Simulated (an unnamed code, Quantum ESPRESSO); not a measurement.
## W (Tungsten): vibrational entropy S against temperature, fitted and tested on a withheld row

System: W (Tungsten), 1 W in the cell, space group Im-3m. Cell as run: a = 2.756, b = 2.756, c = 2.756 Å, angles 109.5, 109.5, 109.5°, 1 atoms.

Method: DFT PBE, scalar-relativistic, plane waves, PseudoDojo norm-conserving pseudopotentials (Quantum ESPRESSO 7.5). Settings shared by all rows: cutoff 62 Ry, 16×16×16 k-mesh, Marzari-Vanderbilt occupations, smearing width 0.02 Ry, 4×4×4 q-mesh, acoustic sum rule “crystal”, DOS mesh 20×20×20. λ is 0.31 by Gaussian broadening on the dense mesh and 0.29 by the unnamed code's sums without a broadening; neither is converged in the meshes. These are harmonic frequencies at zero temperature: anharmonic shifts and linewidths and thermal expansion are left out. Spin-orbit coupling is left out, which can matter for the heavy elements here. The relaxation ran at 62 Ry, under the 74 Ry recommended for these files; the stress of so short a basis can leave the cell about one per cent too small. The cutoff lies under the value recommended for these files.

Harmonic thermodynamic functions per atom, summed over the density of states scaled to three modes an atom; melting is ignored.

The table, with one value held back:

| temperature (K) | vibrational entropy S (J/mol-atom/K) |
| --- | --- |
| 0 | 0.00 |
| 50 | 2.19 |
| 100 | 10.13 |
| 200 | 23.91 |
| 300 | 33.28 |
| 400 | 40.20 |
| 500 | 45.64 |
| 600 | ? |
| 700 | 53.92 |
| 800 | 57.23 |
| 900 | 60.14 |
| 1000 | 62.76 |

Fit the rows given and predict the vibrational entropy S at temperature = 600 K.

**Law.** At high temperature the harmonic entropy is S = 3R [ln(T/θ₀) + 1] + b/T², with kθ₀ the geometric mean of ħω, so S − 3R ln T is a straight line in 1/T² (3R = 24.943 J/(mol K), T in K). Only rows from 300 K up are used. In symbols, S − 3R ln T = c0 + c1 (10⁴/T²), with vibrational entropy S in J/mol-atom/K.

**Fit.** Least squares on 7 rows: the means are 0.0388556 for 10⁴/T² and -109.383 for S − 3R ln T; the sums about the means are Sxx = 0.00819644 and Sxy = 0.0449107. So c1 = Sxy/Sxx = 5.4793 and c0 = -109.383 − c1 × 0.0388556 = -109.596.

| temperature (K) | 10⁴/T² | S − 3R ln T | computed | fit | computed − fit |
| --- | --- | --- | --- | --- | --- |
| 300 | 0.11111 | -108.9917 | 33.28 | 33.285 | -0.005 |
| 400 | 0.0625 | -109.2475 | 40.20 | 40.194 | 0.006 |
| 500 | 0.04 | -109.3735 | 45.64 | 45.637 | 0.003 |
| 700 | 0.020408 | -109.4862 | 53.92 | 53.922 | -0.002 |
| 800 | 0.015625 | -109.5069 | 57.23 | 57.227 | 0.003 |
| 900 | 0.012346 | -109.5349 | 60.14 | 60.147 | -0.007 |
| 1000 | 0.01 | -109.5429 | 62.76 | 62.762 | -0.002 |

The intercept is 3R (1 − ln θ₀), so θ₀ = exp(1 − c0/3R) = 220 K, or 153 cm⁻¹.

**Prediction.** At temperature = 600 K, 10⁴/T² = 0.027778, the fit gives S − 3R ln T = -109.4438, so the law predicts 50.117 J/mol-atom/K. The computed value is 50.12 J/mol-atom/K, within one unit of its last digit of the prediction. The row lies between fitted rows, so this is an interpolation.

Measured cost of this study's runs, whether or not they are used above (PBE, W, 1 atom, k-mesh 16×16×16, cutoff 62 Ry, q-mesh 4×4×4), on shared hosts:

| program | run | hardware | wall time |
| --- | --- | --- | --- |
| Quantum ESPRESSO's ph.x | phonons by linear response | 8 MPI ranks of Intel Xeon at 2.70GHz | 28 min |
| Quantum ESPRESSO's matdyn.x | phonon density of states, Eliashberg function | 1 thread of Intel Xeon at 2.70GHz | 48 s |

Each time is that of one step. Some steps read the files of earlier runs, which need not all be listed here.

[Hosts, paths, dates, database ids (printed as entryN), source tags and the programs' standing remarks are cut or masked in the printed files.]
